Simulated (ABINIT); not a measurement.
# ZnSe (Stilleite): G0W0 in ABINIT against the wavefunction cutoff in GW, part 2 of 2

Aim: move the wavefunction cutoff in GW of a G0W0 run on ZnSe (Stilleite) over a wide range.

ABINIT 10.8.3; PBE and many-body steps on it, plane waves. Known limits of the many-body steps: not at the basis limit; exchange with frozen shells missing; no spin-orbit coupling; coarse k mesh.

So far. Step 2 (Screening, 4×4×4 mesh, 91 bands, screening to 163.3 eV): Local fields lower ε∞ by 7 %. On a Γ-centred mesh this coarse the value itself is usually too large, while a short band sum pulls it down. Step 5 (19.5 Ha): The gap on the mesh goes from 1.29 eV to 2.43 eV, a correction of +1.14 eV.

**6. Screening, 4×4×4 mesh, 91 bands, screening to 163.3 eV**

This step: RPA screening on PBE, plane waves, norm-conserving pseudopotentials.

The input, run.abi:

```
acell 3*1.0 Angstrom
rprim 
  -0.000000000000 2.833800000000 2.833800000000
  2.833800000000 0.000000000000 2.833800000000
  2.833800000000 2.833800000000 -0.000000000000
ntypat 2
znucl 30 34
natom 2
typat 1 2
xred 
  0.000000000000 0.000000000000 0.000000000000
  0.250000000000 0.250000000000 0.250000000000
pp_dirpath "pseudos"
pseudos "Zn.upf, Se.upf"
ecut 39
ngkpt 4 4 4
nshiftk 1
shiftk 0 0 0
kptopt 1
chksymbreak 0
istwfk *1
occopt 1
irdwfk 1
optdriver 3
nband 91
ecuteps 6
inclvkb 2
awtr 1
symchi 1
ecutwfn 29.2
indata_prefix "in"
outdata_prefix "out"
tmpdata_prefix "tmp"
```

Started as:

```bash
$ OMP_NUM_THREADS=1 mpirun -n 8 abinit run.abi > log
```

What it wrote:

```text
.Version 10.8.3 of ABINIT. v10.8.2 released Aug 2026.

 Symmetries : space group F-4 3 m (#216); Bravais cF (face-center cubic)
[... echo of the input left out ...]
== DATASET  1 ==================================================================
-   mpi_nproc: 8, omp_nthreads: 1 (-1 if OMP is not activated)

--- !DatasetInfo
iteration_state: {dtset: 1, }
dimensions: {natom: 2, nkpt: 8, mband: 91, nsppol: 1, nspinor: 1, nspden: 1, mpw: 2332, }
cutoff_energies: {ecut:  29.2, pawecutdg:  -1.0, }
[...]
--------------------------------------------------------------------------------
[... chi0 elements left out ...]
 For q-point:  0.000010 0.000020 0.000030
  dielectric constant =  14.0186
  dielectric constant without local fields =  15.0009

  Average fulfillment of the sum rule on Im[epsilon] for q-point    1 :     39.95  [%]
[... wings left out ...]
  q-point number  2        q = ( 0.250000, 0.000000, 0.000000) [r.l.u.]
--------------------------------------------------------------------------------
[... chi0 elements left out ...]
  Average fulfillment of the sum rule on Im[epsilon] for q-point    2 :     49.14  [%]

 [... 6 further q-points ...]
```

Wall time 15 s (8 MPI ranks of Intel Xeon Platinum 8488C (Sapphire Rapids), shared host); peak memory 1.3 GiB; 2 min of CPU time.

This step gave:

| Item | Value |
| --- | --- |
| ε∞ with local fields, on this mesh, along the program's q direction | 14.02 |
| the same without local fields | 15.00 |
| plasma frequency | 33.02 eV |
| plane waves in the screening matrix | 181 |

**7. 29.2 Ha**

This step: G0W0 on PBE, plane waves, norm-conserving pseudopotentials.

run.abi, as its differences from that of step 6:

```diff
@@ -23,8 +23,15 @@
 irdwfk 1
-optdriver 3
+optdriver 4
 nband 91
+gwcalctyp 0
+ecutsigx 29.2
+symsigma 1
+nkptgw 1
+kptgw 
+  0.0000000000 0.0000000000 0.0000000000
+bdgw 
+  16 22
 ecuteps 6
-inclvkb 2
-awtr 1
-symchi 1
+irdscr 1
+ppmodel 1
 ecutwfn 29.2
```

What it wrote:

```text
.Version 10.8.3 of ABINIT. v10.8.2 released Aug 2026.

 Symmetries : space group F-4 3 m (#216); Bravais cF (face-center cubic)
[... echo of the input left out ...]
== DATASET  1 ==================================================================
-   mpi_nproc: 8, omp_nthreads: 1 (-1 if OMP is not activated)

--- !DatasetInfo
iteration_state: {dtset: 1, }
dimensions: {natom: 2, nkpt: 8, mband: 91, nsppol: 1, nspinor: 1, nspden: 1, mpw: 2332, }
cutoff_energies: {ecut:  29.2, pawecutdg:  -1.0, }
[...]
20   9.220 -10.882  -5.949  -4.273   0.812  -0.232 -10.347   0.536   9.755
       21   9.220 -10.882  -5.949  -4.273   0.812  -0.232 -10.347   0.536   9.755
       22   9.220 -10.882  -5.949  -4.273   0.812  -0.232 -10.347   0.536   9.755

== END DATASET(S) ==============================================================
================================================================================

 -outvars: echo values of variables after computation  --------
           etotal      0.0000000000E+00
            nband          91
             nkpt           8
          spgroup         216
 [... the other variables as echoed above ...]

 Calculation completed.
```

Run time: 3.4 s. Hardware: 8 MPI ranks; peak memory 1 GiB.

Numbers from this step:

| Item | Value |
| --- | --- |
| G0W0 gap on the points computed | 2.504 eV |
| starting gap on the mesh | 1.288 eV |
| k of the valence top | 0, 0, 0 |
| k of the conduction bottom | 0, 0, 0 |
| least direct G0W0 gap on the computed points | 2.504 eV |

Against the run before, the gap moves by +0.074 eV.

**8. Screening, 4×4×4 mesh, 91 bands, screening to 163.3 eV**

This step: RPA screening on PBE, plane waves, norm-conserving pseudopotentials.

run.abi, as its differences from that of step 7:

```diff
@@ -23,16 +23,8 @@
 irdwfk 1
-optdriver 4
+optdriver 3
 nband 91
-gwcalctyp 0
-ecutsigx 29.2
-symsigma 1
-nkptgw 1
-kptgw 
-  0.0000000000 0.0000000000 0.0000000000
-bdgw 
-  16 22
 ecuteps 6
-irdscr 1
-ppmodel 1
-ecutwfn 29.2
+inclvkb 2
+awtr 1
+symchi 1
 indata_prefix "in"
```

What it wrote:

```text
.Version 10.8.3 of ABINIT. v10.8.2 released Aug 2026.

 Symmetries : space group F-4 3 m (#216); Bravais cF (face-center cubic)
[... echo of the input left out ...]
== DATASET  1 ==================================================================
-   mpi_nproc: 8, omp_nthreads: 1 (-1 if OMP is not activated)

--- !DatasetInfo
iteration_state: {dtset: 1, }
dimensions: {natom: 2, nkpt: 8, mband: 91, nsppol: 1, nspinor: 1, nspden: 1, mpw: 3591, }
cutoff_energies: {ecut:  39.0, pawecutdg:  -1.0, }
[...]
--------------------------------------------------------------------------------
[... chi0 elements left out ...]
 For q-point:  0.000010 0.000020 0.000030
  dielectric constant =  14.0066
  dielectric constant without local fields =  14.9864

  Average fulfillment of the sum rule on Im[epsilon] for q-point    1 :     39.99  [%]
[... wings left out ...]
  q-point number  2        q = ( 0.250000, 0.000000, 0.000000) [r.l.u.]
--------------------------------------------------------------------------------
[... chi0 elements left out ...]
  Average fulfillment of the sum rule on Im[epsilon] for q-point    2 :     49.16  [%]

 [... 6 further q-points ...]
```

It took 17 s on 8 MPI ranks; peak memory 1.6 GiB.

This step gave:

```
ε∞ with local fields, on this mesh, along the program's q direction : 14.01
the same without local fields                                       : 14.99
plasma frequency                                                    : 33.02 eV
plane waves in the screening matrix                                 : 181
```

**9. 39 Ha**

This step: G0W0 on PBE, plane waves, norm-conserving pseudopotentials.

run.abi, as its differences from that of step 8:

```diff
@@ -23,8 +23,15 @@
 irdwfk 1
-optdriver 3
+optdriver 4
 nband 91
+gwcalctyp 0
+ecutsigx 39
+symsigma 1
+nkptgw 1
+kptgw 
+  0.0000000000 0.0000000000 0.0000000000
+bdgw 
+  16 22
 ecuteps 6
-inclvkb 2
-awtr 1
-symchi 1
+irdscr 1
+ppmodel 1
 indata_prefix "in"
```

What it wrote:

```text
.Version 10.8.3 of ABINIT. v10.8.2 released Aug 2026.

 Symmetries : space group F-4 3 m (#216); Bravais cF (face-center cubic)
[... echo of the input left out ...]
== DATASET  1 ==================================================================
-   mpi_nproc: 8, omp_nthreads: 1 (-1 if OMP is not activated)

--- !DatasetInfo
iteration_state: {dtset: 1, }
dimensions: {natom: 2, nkpt: 8, mband: 91, nsppol: 1, nspinor: 1, nspden: 1, mpw: 3591, }
cutoff_energies: {ecut:  39.0, pawecutdg:  -1.0, }
[...]
20   9.220 -10.891  -5.994  -4.274   0.812  -0.232 -10.385   0.505   9.725
       21   9.220 -10.891  -5.994  -4.274   0.812  -0.232 -10.385   0.505   9.725
       22   9.220 -10.891  -5.994  -4.274   0.812  -0.232 -10.385   0.505   9.725

== END DATASET(S) ==============================================================
================================================================================

 -outvars: echo values of variables after computation  --------
           etotal      0.0000000000E+00
            nband          91
             nkpt           8
          spgroup         216
 [... the other variables as echoed above ...]

 Calculation completed.
```

Wall time 3.7 s (8 MPI ranks); peak memory 1.1 GiB.

Numbers from this step:

* G0W0 gap on the points computed: 2.54 eV
* starting gap on the mesh: 1.288 eV
* k of the valence top: 0, 0, 0
* k of the conduction bottom: 0, 0, 0
* least direct G0W0 gap on the computed points: 2.54 eV

Against the run before, the gap moves by +0.036 eV.

**10. The runs together**

Times are wall times on 8 MPI ranks of Intel Xeon Platinum 8488C (Sapphire Rapids), shared host, good to a factor of about two. A run's time includes the screening step that it read.

| run | mesh | bands | screening cutoff (eV) | DFT gap (eV) | gap on the mesh (eV) | direct (eV) | ε∞ used | time |
| --- | --- | --- | --- | --- | --- | --- | --- | --- |
| 11.7 Ha | 4×4×4 | 91 | 163.3 | 1.288 | 2.354 | 2.354 | 14.07 | 9 s |
| 19.5 Ha | 4×4×4 | 91 | 163.3 | 1.288 | 2.430 | 2.430 | 14.16 | 15 s |
| 29.2 Ha | 4×4×4 | 91 | 163.3 | 1.288 | 2.504 | 2.504 | 14.02 | 18 s |
| 39 Ha | 4×4×4 | 91 | 163.3 | 1.288 | 2.540 | 2.540 | 14.01 | 21 s |

**11. Results**

```yaml
11p7_ha: 2.354 eV
19p5_ha: 2.430 eV
29p2_ha: 2.504 eV
39_ha: 2.540 eV
known_limits: not at the basis limit; exchange with frozen shells missing; no spin-orbit coupling; coarse k mesh
```

**Reading.** The setting moved: wavefunction cutoff in GW. From 11.7 Ha to 39 Ha the gap moves by +0.19 eV, for 2.3 times the time. The last step still moves it by +0.036 eV. Bands and screening cutoff are coupled, so a series along one setting does not show full convergence. The exchange cutoff follows the wavefunction cutoff here. Bands and cutoff are finite, so the gap is not at the basis limit. The miss can reach some tenths of an eV and take either sign; the mesh is an error of its own. In the G0W0 runs levels were corrected at 1 k point alone, so a gap called «on the mesh» is the least over those, and an edge elsewhere would be missed. The 4×4×4 mesh is coarse for this cell, which bears on the long-range parts of exchange and screening. The norm-conserving file of at least one element keeps a d shell over frozen s and p shells of the same row. Exchange with those shells is missing from the self-energy, an error of 0.3 to 0.9 eV in cases checked, whose sign depends on which edge lies on those atoms. The many-body steps are scalar-relativistic: spin-orbit coupling is not in them.

[Paths, hosts, dates, memory and timing lines, banners, echoed tables and standing remarks are left out of the program output.]

[Logs are printed without paths, hosts, clocks, repeated set-up lines and the standing remarks that a program may print on its own settings, such as how far it seeks lower states.]

[Runs of the session that timed out or met a known fault of the program may be left out.]

[Hosts, paths, dates, database ids (printed as entryN), source tags and the programs' standing remarks are cut or masked in the printed files.]

[G0W0 gaps are taken among the corrected bands and points alone; a level outside them can change the order at an edge.]

[Where the unnamed code stands beside ABINIT at settings called matched, ABINIT's density can come from a denser mesh and the files from another edition; pairs whose starting gaps differed by over 0.03 eV were left out, so agreement reads better than it is.]
